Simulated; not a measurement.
# Moving the knobs of a GW run on WO3 (P4/ncc)

A base run on WO3 (P4/ncc), then changed inputs.

Calculated with an electronic-structure code; G0W0 on PBEsol, plane waves, PAW.

### Step 1. The starting structure

It takes space group P4/ncc (No. 130, tetragonal). The conventional cell has a = 5.288 Å, b = 5.288 Å, c = 7.863 Å, α = 90.00°, β = 90.00°, γ = 90.00°. Nearest to W lie 6 O at 1.76 to 2.18 Å. Nearest to O lie 2 W at 1.90 Å. O has 2 W at 1.76 to 2.18 Å nearest. Farther neighbours and most contacts between anions are not listed.

As a file:

```cif
data_structure
_symmetry_space_group_name_H-M 'P4/ncc:1'
_symmetry_Int_Tables_number 130
_cell_length_a 5.2885
_cell_length_b 5.2885
_cell_length_c 7.8626
_cell_angle_alpha 90.000
_cell_angle_beta 90.000
_cell_angle_gamma 90.000
_cell_volume 219.90
loop_
_atom_site_label
_atom_site_type_symbol
_atom_site_symmetry_multiplicity
_atom_site_Wyckoff_symbol
_atom_site_fract_x
_atom_site_fract_y
_atom_site_fract_z
_atom_site_occupancy
W1 W 4 c 0.50000 0.00000 0.28201 1
O1 O 8 f 0.22114 0.77886 0.25000 1
O2 O 4 c 0.50000 0.00000 0.00529 1
```

Geometry: measured cell, ions relaxed with PBEsol. The runs that relaxed it are not among those shown. Spin-orbit coupling is left out unless a step names it. The default PAW set here is soft_2. Its files were made with PBE.

### Step 2. The base run: 2×2×2 mesh, 469 empty bands, screening to 96 eV

G0W0 replaces the xc potential by the self-energy, built once from these orbitals. Only a window of levels is corrected, while the sums run over the empty bands that the input names.

The input, input.yaml:

```yaml
crystal:
  lattice:
    - [5.2885, 0.0, 0.0]
    - [0.0, 5.2885, 0.0]
    - [0.0, 0.0, 7.8626]
  atoms:
    - { symbol: W, position: [0.5, 0.0, 0.282010895] }
    - { symbol: W, position: [0.0, 0.5, 0.217989105] }
    - { symbol: W, position: [0.0, 0.5, 0.717989105] }
    - { symbol: W, position: [0.5, 0.0, 0.782010895] }
    - { symbol: O, position: [0.2211397811, 0.7788602189, 0.25] }
    - { symbol: O, position: [0.7211397811, 0.7211397811, 0.25] }
    - { symbol: O, position: [0.7788602189, 0.2211397811, 0.25] }
    - { symbol: O, position: [0.2788602189, 0.2788602189, 0.25] }
    - { symbol: O, position: [0.2788602189, 0.7211397811, 0.75] }
    - { symbol: O, position: [0.7788602189, 0.7788602189, 0.75] }
    - { symbol: O, position: [0.7211397811, 0.2788602189, 0.75] }
    - { symbol: O, position: [0.2211397811, 0.2211397811, 0.75] }
    - { symbol: O, position: [0.5, 0.0, 0.0052932372] }
    - { symbol: O, position: [0.0, 0.5, 0.4947067628] }
    - { symbol: O, position: [0.0, 0.5, 0.9947067628] }
    - { symbol: O, position: [0.5, 0.0, 0.5052932372] }
kpoints:
  mp_grid: { grid: [2, 2, 2] }
hamiltonian:
  xc: pbesol
scf:
  occupations: { method: fixed }
gw:
  n_empty_bands: 469
  ecut_chi: 96
  qp_bands: [v4, c4]
  qp_kpoints: band_edges
  screening: { model: contour_deformation }
```

Command:

```bash
$ dft run input.yaml --threads 3 --pin off --max-ram 92160MiB --backend cuda --events-out ev --progress --plain --runs-dir out --devices 1 --max-vram 13GiB  # rebuilt from the run's record
```

Numbers of over 12 decimals in the logs are rounded to 6 here.

What it wrote:

```text
GPUs: using 1 of 1 available (devices: 1).
Engine: dft, x86_64-unknown-linux-gnu
Pseudopotentials: kind: paw
Pseudopotential: W, paw, valence charge 14, recommended cutoff 420 eV (normal), W.paw
Pseudopotential: O, paw, valence charge 6, recommended cutoff 420 eV (normal), O.paw
Functional definition: PBEsol
  exchange = pbesol_x
  correlation = pbesol_c
device memory: the entry about to start is reckoned to put 4.2 GiB on a device that reports 47.0 GiB free (of which the cap on the GPU budget leaves the run 13.0 GiB)
GPU FFT provider: cuFFT
GPU libraries: cuBLAS 13.8.2, cuFFT 12.4.0, cuSOLVER 12.3.4
Crystal: 16 atoms, lattice volume = 219.903 Å³
Basis set: ecut = 420 eV, 4291 PW (Γ)
Bands: 80, of which v1, the nominal top of the filled ones, is band 64 counted from 1 (63 counted from 0)
Symmetry: 16 space group operations
Space group: P4/ncc (ITA 130), of the structure as read, at distance tolerance 6.0e-5 Å
k-points: 6 of 8
Non-local potential: W, projectors of the file, l = 0: 3, l = 1: 2, l = 2: 2, l = 3: 1
Non-local potential: O, projectors of the file, l = 0: 2, l = 1: 2, l = 2: 1
PAW form: soft (Blöchl's): semilocal exchange-correlation on the pseudo side does not see the compensation charge
PAW frozen core: W, regenerated for the run's functional, and the local potential with it (the file was generated under x = pbe(κ = 0.804, μ = 0.219515), c = pbe(β = 0.066725))
PAW frozen core: O, regenerated for the run's functional, and the local potential with it (the file was generated under x = pbe(κ = 0.804, μ = 0.219515), c = pbe(β = 0.066725))
PAW one-centre angular grid: W, 590 points (default); XC on 64 Gauss nodes
PAW one-centre angular grid: O, 110 points (default); XC on 64 Gauss nodes
Initial density: superposition of atomic densities (neutral atoms: chi_scale 0, normalization atom), corrected by the library's trained network
Initial wavefunctions: pseudopotential atomic-orbital guess
GPU buffer pool allocated for 69984 grid points (all kernels)
GPU transforms: local potential and band sums: pruned to the plane-wave sphere, on 36×36×54
Functional: x = pbesol(κ = 0.804, μ = 0.123457), c = pbesol(β = 0.046)
SCF iter   1: F=—  HF=-47760.374903 eV  |F-HF|=—  |Δ(HF+E_count)|=         —  Δρ=1.36e-2  dr2=3.06e-1  ethr=1.77e-3  ⟨swp⟩=4.7  Hψ=1651  notcnv=0  defer=76
preconditioner: auto → Resta (q_TF=auto, 2.493 Å⁻¹)  ε∞=5.8  [insulator: Δε(μ)=0.588 eV  Ē_g=11.256 eV  n_scr=50 (ndim 8)  ℏωp=24.5 eV  f_vac=0.187  ε∞_Penn≈5.8]
SCF iter   2: F=—  HF=-47760.312247 eV  |F-HF|=—  |Δ(HF+E_count)|=   6.27e-2  Δρ=4.46e-3  dr2=4.00e-2  ethr=2.39e-4  ⟨swp⟩=2.0  Hψ=820  notcnv=0  defer=80
SCF iter   3: F=—  HF=-47760.305322 eV  |F-HF|=—  |Δ(HF+E_count)|=   6.92e-3  Δρ=1.87e-3  dr2=4.32e-3  ethr=3.13e-5  ⟨swp⟩=2.0  Hψ=680  notcnv=0  defer=80
[...]
NSCF: frozen V_eff on 6 k-points
G₀W₀ screening: q 1/6
[... further progress lines ...]
SCF converged after 8 iterations
Free energy (F): -47760.304792 eV
Harris-Foulkes:  -47760.304792 eV  (|F-HF|=7.19e-8)
Internal energy: -47760.304792 eV  (E = F + TS)
E sigma→0 (E₀):  -47760.304792 eV
Fermi energy:    6.011952 eV
--- Per-component energies (eV) ---
  E_band       = -1402.403383
  E_kinetic    = 3874.224840
  E_local      = -10776.016856  (includes V_loc(G=0)·N_el)
  E_nonlocal   = 580.404777
  E_hartree    = 3952.642716
  E_xc         = -1919.815634
  E_vxc        = -2055.304508  (∫ρ·V_xc dr)
  E_paw        = -35568.390584  (= ΣΔE_a)
  E_vpaw       = -931.029222  (= ΣTr[D̂ρ^β])
  E_aug_tail   = 0.029443  (compensation charges beyond the density's cutoff)
  E_ewald      = -7904.694119
  E_core_change = 1.310624  (= ΣΔE_core)
  E_smearing   = -0.000000  (= −TS)
  E_closure    = -0.000000  (closes the sum)
  Σ components = -47760.304792   (vs F -47760.304792, Δ=0.00e0)
--- Band table (eV; the first three rows and the last of 6) ---
  k-point 0: bands = [... 60 lower, 5.8318, 5.8318, 6.0110, 6.0112, 6.7162, 6.7244, 7.6068, 7.6068, ... 12 higher]
  k-point 1: bands = [... 60 lower, 5.2377, 5.2377, 6.0120, 6.0120, 6.7204, 6.7204, 8.8254, 8.8254, ... 12 higher]
  k-point 2: bands = [... 60 lower, 5.3990, 5.3990, 5.5539, 5.5539, 9.2061, 9.2061, 9.3158, 9.3158, ... 12 higher]
  k-point 5: bands = [... 60 lower, 5.2113, 5.2113, 5.2113, 5.2113, 8.9012, 8.9012, 8.9012, 8.9012, ... 12 higher]
--- G₀W₀: contour deformation, 7 samples at zero and on the imaginary axis and 1 off it, 8 q-points, 469 empty bands' worth ---
  eigenvalues of the whole cell's RPA ε∞ on this k-mesh (on a slab, of 1 + 4πα/V) = 5.1323, 19.3314, 19.3314; static W/v taken at q = 0 is 0.037655
  bands read: the sum over 533 bands ends inside a degenerate multiplet in 6 slots, whose members it reads at an even weight; the widest, k=1: bands 531 to 534 (counted from 1) at 3/4 each
  gw.qp_kpoints: band_edges: 6 of 6 stored k-points solved, in 1 pass; an edge of the gap read off the rows below is read off those points alone
    ik  band        ε_KS         Σx   Σc(E_QP)       V_xc       Z   E_QP_lin       E_QP  E_QP is
     0    61      5.8318   -26.0468     4.7958   -21.1915  0.6849     5.7721     5.7723  root
     0    62      5.8318   -26.0468     4.7958   -21.1915  0.6849     5.7721     5.7723  root
     0    63      6.0110   -26.3793     5.1313   -21.1720  0.6834     5.9349     5.9351  root
     0    64      6.0112   -26.4014     5.1420   -21.1834  0.6831     5.9350     5.9352  root
     0    65      6.7162   -15.0064    -4.6237   -20.3344  0.7450     7.4489     7.4205  root
     0    66      6.7244   -14.9638    -4.6411   -20.3080  0.7451     7.4562     7.4275  root
     0    67      7.6068   -15.7242    -3.9530   -20.4241  0.7392     8.3771     8.3537  root
     0    68      7.6068   -15.7242    -3.9530   -20.4241  0.7392     8.3771     8.3537  root
[...]
5    65      8.9012   -16.6358    -4.1783   -21.6465  0.7213     9.7668     9.7337  root
     5    66      8.9012   -16.6358    -4.1783   -21.6465  0.7213     9.7668     9.7337  root
     5    67      8.9012   -16.6358    -4.1783   -21.6465  0.7213     9.7668     9.7337  root
     5    68      8.9012   -16.6358    -4.1783   -21.6465  0.7213     9.7668     9.7337  root
```

Elapsed: 16 s, on 1 × NVIDIA H100 80GB HBM3 (shared by 6 runs) with 3 threads of AMD EPYC 7R13 (Zen 3), shared host; peak memory 1.6 GiB.

This step gave:

| Quantity | Value |
| --- | --- |
| bands summed | 533 |
| RPA ε∞ on this mesh (eigenvalues) | 5.132, 19.33, 19.33 |
| plane waves in the screening matrix | 485 |
| q-points in the mesh | 8 |
| G0W0 gap on the mesh | 1.484 eV |
| k of the valence top | 0, 0, -0.5 |
| k of the conduction bottom | 0, 0, 0 |
| starting gap on the mesh | 0.7042 eV |
| Z at the valence top | 0.6832 |
| Z at the conduction bottom | 0.7450 |
| least direct G0W0 gap on the computed points | 1.485 eV |

The gap on the mesh goes from 0.70 eV to 1.48 eV, a correction of +0.78 eV. Between the two edge states, bare exchange in place of the xc potential would open the gap by 10.54 eV, and correlation takes back 9.76 eV.

### Step 3. Variant: guard bands

input.yaml, as its differences from that of step 2:

```diff
@@ -29,4 +29,4 @@
 gw:
-  n_empty_bands: 469
-  ecut_chi: 96
+  n_empty_bands: 357
+  ecut_chi: 80
   qp_bands: [v4, c4]
@@ -34 +34,2 @@
   screening: { model: contour_deformation }
+  n_guard_bands: 0
```

What it wrote:

```text
GPUs: using 1 of 1 available (devices: 1).
[...]
GPU FFT provider: cuFFT
GPU libraries: cuBLAS 13.8.2, cuFFT 12.4.0, cuSOLVER 12.3.4
Crystal: 16 atoms, lattice volume = 219.903 Å³
Basis set: ecut = 420 eV, 4291 PW (Γ)
Bands: 80, of which v1, the nominal top of the filled ones, is band 64 counted from 1 (63 counted from 0)
Symmetry: 16 space group operations
[...]
k-points: 6 of 8
[...]
GPU buffer pool allocated for 69984 grid points (all kernels)
[...]
SCF iter   1: F=—  HF=-47760.374903 eV  |F-HF|=—  |Δ(HF+E_count)|=         —  Δρ=1.36e-2  dr2=3.06e-1  ethr=1.77e-3  ⟨swp⟩=4.7  Hψ=1651  notcnv=0  defer=76
[...]
SCF iter   8: F=-47760.304792 eV  HF=-47760.304792 eV  |F-HF|=7.19e-8  |Δ(HF+E_count)|=   7.41e-7  Δρ=3.01e-6  dr2=3.19e-8  ethr=7.81e-11  ⟨swp⟩=10.8  Hψ=1679  notcnv=0
SCF 1 converged in 8 iterations: F = -47760.304792 eV  dr2 = 3.19e-8
[...]
NSCF: frozen V_eff on 6 k-points
[...]
G₀W₀ screening: q 1/6
[... further progress lines ...]
SCF converged after 8 iterations
Free energy (F): -47760.304792 eV
[...]
Internal energy: -47760.304792 eV  (E = F + TS)
E sigma→0 (E₀):  -47760.304792 eV
Fermi energy:    6.011952 eV
[...]
--- Band table (eV; the first three rows and the last of 6) ---
  k-point 0: bands = [... 60 lower, 5.8318, 5.8318, 6.0110, 6.0112, 6.7162, 6.7244, 7.6068, 7.6068, ... 12 higher]
  k-point 1: bands = [... 60 lower, 5.2377, 5.2377, 6.0120, 6.0120, 6.7204, 6.7204, 8.8254, 8.8254, ... 12 higher]
  k-point 2: bands = [... 60 lower, 5.3990, 5.3990, 5.5539, 5.5539, 9.2061, 9.2061, 9.3158, 9.3158, ... 12 higher]
  k-point 5: bands = [... 60 lower, 5.2113, 5.2113, 5.2113, 5.2113, 8.9012, 8.9012, 8.9012, 8.9012, ... 12 higher]
[...]
0    61      5.8318   -26.0468     4.8725   -21.1915  0.6869     5.8489     5.8489  root
     0    62      5.8318   -26.0468     4.8725   -21.1915  0.6869     5.8489     5.8489  root
     0    63      6.0110   -26.3793     5.2069   -21.1720  0.6854     6.0107     6.0107  root
     0    64      6.0112   -26.4014     5.2178   -21.1834  0.6852     6.0110     6.0110  root
     0    65      6.7162   -15.0064    -4.5316   -20.3344  0.7463     7.5409     7.5126  root
     0    66      6.7244   -14.9638    -4.5489   -20.3080  0.7464     7.5480     7.5198  root
     0    67      7.6068   -15.7242    -3.8717   -20.4241  0.7407     8.4648     8.4349  root
     0    68      7.6068   -15.7242    -3.8717   -20.4241  0.7407     8.4648     8.4349  root
[...]
5    65      8.9012   -16.6358    -4.0919   -21.6465  0.7230     9.8624     9.8201  root
     5    66      8.9012   -16.6358    -4.0919   -21.6465  0.7230     9.8624     9.8201  root
     5    67      8.9012   -16.6358    -4.0919   -21.6465  0.7230     9.8624     9.8201  root
     5    68      8.9012   -16.6358    -4.0919   -21.6465  0.7230     9.8624     9.8201  root
```

Run time: 13 s. Hardware: 1 × NVIDIA H100 80GB HBM3 (shared by 6 runs) with 3 threads; peak memory 1.4 GiB.

The G0W0 gap on the mesh is 1.501 eV.

Against the base:

```csv
setting,base,variant
empty bands,469,357
screening cutoff (eV),96,80
n guard bands,-,0
```

```csv
quantity,variant,base
starting gap on the mesh,0.704,0.704
G0W0 gap on the mesh,1.501,1.484
least direct G0W0 gap on the computed points,1.502,1.485
Z at the valence top,0.685,0.683
Z at the conduction bottom,0.746,0.745
```

### Step 4. Variant: accuracy level

input.yaml, as its differences from that of step 3:

```diff
@@ -29,4 +29,4 @@
 gw:
-  n_empty_bands: 357
-  ecut_chi: 80
+  n_empty_bands: 499
+  ecut_chi: 100
   qp_bands: [v4, c4]
@@ -34,2 +34,2 @@
   screening: { model: contour_deformation }
-  n_guard_bands: 0
+accuracy: high
```

What it wrote:

```text
GPUs: using 1 of 1 available (devices: 1).
[...]
GPU FFT provider: cuFFT
GPU libraries: cuBLAS 13.8.2, cuFFT 12.4.0, cuSOLVER 12.3.4
Crystal: 16 atoms, lattice volume = 219.903 Å³
Basis set: ecut = 420 eV, 4291 PW (Γ)
Bands: 80, of which v1, the nominal top of the filled ones, is band 64 counted from 1 (63 counted from 0)
Symmetry: 16 space group operations
[...]
k-points: 6 of 8
[...]
GPU buffer pool allocated for 129600 grid points (all kernels)
[...]
SCF iter   1: F=—  HF=-47760.375063 eV  |F-HF|=—  |Δ(HF+E_count)|=         —  Δρ=1.36e-2  dr2=3.06e-1  ethr=1.77e-3  ⟨swp⟩=4.7  Hψ=1652  notcnv=0  defer=76
[...]
SCF iter   8: F=-47760.305054 eV  HF=-47760.305054 eV  |F-HF|=7.08e-8  |Δ(HF+E_count)|=   7.33e-7  Δρ=3.02e-6  dr2=3.21e-8  ethr=7.81e-11  ⟨swp⟩=10.8  Hψ=1679  notcnv=0
SCF 1 converged in 8 iterations: F = -47760.305054 eV  dr2 = 3.21e-8
[...]
G₀W₀ screening: q 1/6
[... further progress lines ...]
SCF converged after 8 iterations
Free energy (F): -47760.305054 eV
[...]
Internal energy: -47760.305054 eV  (E = F + TS)
E sigma→0 (E₀):  -47760.305054 eV
Fermi energy:    6.011933 eV
[...]
--- Band table (eV; the first three rows and the last of 6) ---
  k-point 0: bands = [... 60 lower, 5.8318, 5.8318, 6.0110, 6.0112, 6.7162, 6.7243, 7.6067, 7.6067, ... 12 higher]
  k-point 1: bands = [... 60 lower, 5.2377, 5.2377, 6.0119, 6.0119, 6.7204, 6.7204, 8.8254, 8.8254, ... 12 higher]
  k-point 2: bands = [... 60 lower, 5.3990, 5.3990, 5.5539, 5.5539, 9.2061, 9.2061, 9.3158, 9.3158, ... 12 higher]
  k-point 5: bands = [... 60 lower, 5.2113, 5.2113, 5.2113, 5.2113, 8.9012, 8.9012, 8.9012, 8.9012, ... 12 higher]
[...]
0    61      5.8318   -26.0468     4.7755   -21.1915  0.6843     5.7517     5.7519  root
     0    62      5.8318   -26.0468     4.7755   -21.1915  0.6843     5.7517     5.7519  root
     0    63      6.0110   -26.3793     5.1108   -21.1720  0.6828     5.9143     5.9146  root
     0    64      6.0112   -26.4014     5.1216   -21.1834  0.6825     5.9145     5.9148  root
     0    65      6.7162   -15.0065    -4.6413   -20.3344  0.7445     7.4289     7.4028  root
     0    66      6.7243   -14.9638    -4.6582   -20.3080  0.7447     7.4363     7.4104  root
     0    67      7.6067   -15.7242    -3.9719   -20.4241  0.7380     8.3563     8.3347  root
     0    68      7.6067   -15.7242    -3.9719   -20.4241  0.7380     8.3563     8.3347  root
[...]
5    65      8.9012   -16.6359    -4.1985   -21.6466  0.7211     9.7448     9.7135  root
     5    66      8.9012   -16.6359    -4.1985   -21.6466  0.7211     9.7448     9.7135  root
     5    67      8.9012   -16.6359    -4.1985   -21.6466  0.7211     9.7448     9.7135  root
     5    68      8.9012   -16.6359    -4.1985   -21.6466  0.7211     9.7448     9.7135  root
```

It took 16 s on 1 × NVIDIA H100 80GB HBM3 (shared by 6 runs) with 3 threads; peak memory 1.7 GiB; 28 s of CPU time.

The G0W0 gap on the mesh is 1.487 eV.

Against the base:

```csv
setting,base,variant
empty bands,469,499
screening cutoff (eV),96,100
accuracy,-,high
```

```csv
quantity,variant,base
starting gap on the mesh,0.704,0.704
G0W0 gap on the mesh,1.487,1.484
least direct G0W0 gap on the computed points,1.488,1.485
Z at the valence top,0.683,0.683
Z at the conduction bottom,0.745,0.745
```

### Step 5. Outcome

```json
{
 "base": "1.48 eV, 16 s",
 "guard bands": "1.50 eV, 13 s",
 "accuracy level": "1.49 eV, 16 s"
}
```

**Reading.** Guard bands: the gap moves by +0.02 eV. The variant differs from the base in empty bands, screening cutoff and n guard bands together, so the change can't be laid to one of them. Accuracy level: the gap moves by +0.003 eV. The variant differs from the base in empty bands, screening cutoff and accuracy together, so the change can't be laid to one of them. All runs here use a coarse mesh and modest cutoffs; they test settings and are not final values. The 2×2×2 mesh is coarse for this cell (its supercell is 11 Å along the shortest edge). The RPA ε∞ on it, from the PBEsol start, is 5.13 and 19.33; such meshes misread the long-range screening, most where the gap is narrow. The many-body steps are scalar-relativistic: spin-orbit coupling is not in them.

[Paths, hosts, dates, memory and timing lines, banners, echoed tables and standing remarks are left out of the program output.]

[Logs are printed without paths, hosts, clocks, repeated set-up lines and the standing remarks that a program may print on its own settings, such as how far it seeks lower states.]

[Runs of the session that timed out or met a known fault of the program may be left out.]

[Cells called generated may have been cut or substituted from an entry of the Crystallography Open Database or the Materials Project.]

[Hosts, paths, dates, database ids (printed as entryN), source tags and the programs' standing remarks are cut or masked in the printed files.]
